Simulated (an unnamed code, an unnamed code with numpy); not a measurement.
## HfO2: Seebeck coefficient, 600 K against p-type doping, fitted and tested on a withheld row

System: HfO2, 2 Hf and 4 O in the cell, space group P4_2/mnm. Cell as run: a = 4.831, b = 4.831, c = 3.210 Å, angles 90.0, 90.0, 90.0°, 6 atoms. From the study “Carriers in HfO2”.

Method: DFT PBEsol, scalar-relativistic, plane waves, PAW; PAW set soft_1 (unnamed code). Settings shared by all rows: cutoff 600 eV. Semilocal functionals usually give gaps that are too small, and light masses that are too light along with them. Spin–orbit coupling is left out, which can shift and split bands of the heavier elements.

Boltzmann transport in rigid bands with a constant relaxation time, without phonon drag. Mean of the diagonal.

Results; the value marked ? is withheld:

```
p-type doping (cm⁻³)  Seebeck coefficient, 600 K (μV/K)
            1.000e17                              874.2
            1.000e18                              675.8
            3.000e18                              581.2
            1.000e19                                  ?
            3.000e19                              383.8
            1.000e20                              282.8
            3.000e20                              195.4
            1.000e21                              113.8
```

**Question.** What Seebeck coefficient, 600 K should the row at p-type doping = 1.000e19 cm⁻³ hold? Fit a suitable law to the other rows.

**Law.** For a non-degenerate semiconductor the Seebeck coefficient moves by (k/e) ln 10 = 198 μV/K for each decade of carriers, a straight line in log10 n. Only rows with |S| over 200 μV/K (a picked bound, near the onset of degeneracy) and past any maximum of |S| are used. In symbols, S = c0 + c1 log10 n, with Seebeck coefficient, 600 K in μV/K.

**Fit.** Least squares on 5 rows: the means are 18.5908 for log10 n and 559.56 for the value; the sums about the means are Sxx = 5.66383 and Sxy = -1117.44. So c1 = Sxy/Sxx = -197.293 and c0 = 559.56 − c1 × 18.5908 = 4227.4.

```
p-type doping (cm⁻³)  log10 n  computed     fit  computed − fit
            1.000e17       17     874.2  873.42            0.78
            1.000e18       18     675.8  676.13           -0.33
            3.000e18   18.477     581.2  582.02           -0.82
            3.000e19   19.477     383.8  384.72           -0.92
            1.000e20       20     282.8  281.54            1.26
```

The slope is -197 μV/K a decade, 99 % of the non-degenerate 198.

**Prediction.** At p-type doping = 1.000e19 cm⁻³, log10 n = 19, so the law predicts 478.83 μV/K. The computed value is 477.7 μV/K, 1.13 below the prediction (0.2 % of it). The row lies between fitted rows, so this is an interpolation. The miss is 1.3 times the rms residual of the fit, 0.87.

Measured cost of this study's runs, whether or not they are used above (unnamed code, PBEsol, HfO2, 6 atoms, k-mesh 4×4×6, cutoff 600 eV), all on 4 threads of Arm Neoverse N1, shared host:

| run | dense mesh | runs | wall time |
| --- | --- | --- | --- |
| SCF | – | 1 | 4.3 s |
| cell relaxation | – | 2 | 14 to 18 s each |
| SCF, dense-mesh levels and bands, from a saved state | 10×10×16 | 1 | 23 s |
| SCF and states at listed k-points, from a saved state | – | 1 | 27 s |

Each time is that of one step. Some steps read the files of earlier runs, which need not all be listed here.

[Launcher and loader lines and one remark on files are left out of these logs.]

[Logs are printed without paths, hosts, clocks, repeated set-up lines and the standing remarks that a program may print on its own settings, such as how far it seeks lower states.]

[Hosts, paths, dates, database ids (printed as entryN), source tags and the programs' standing remarks are cut or masked in the printed files.]
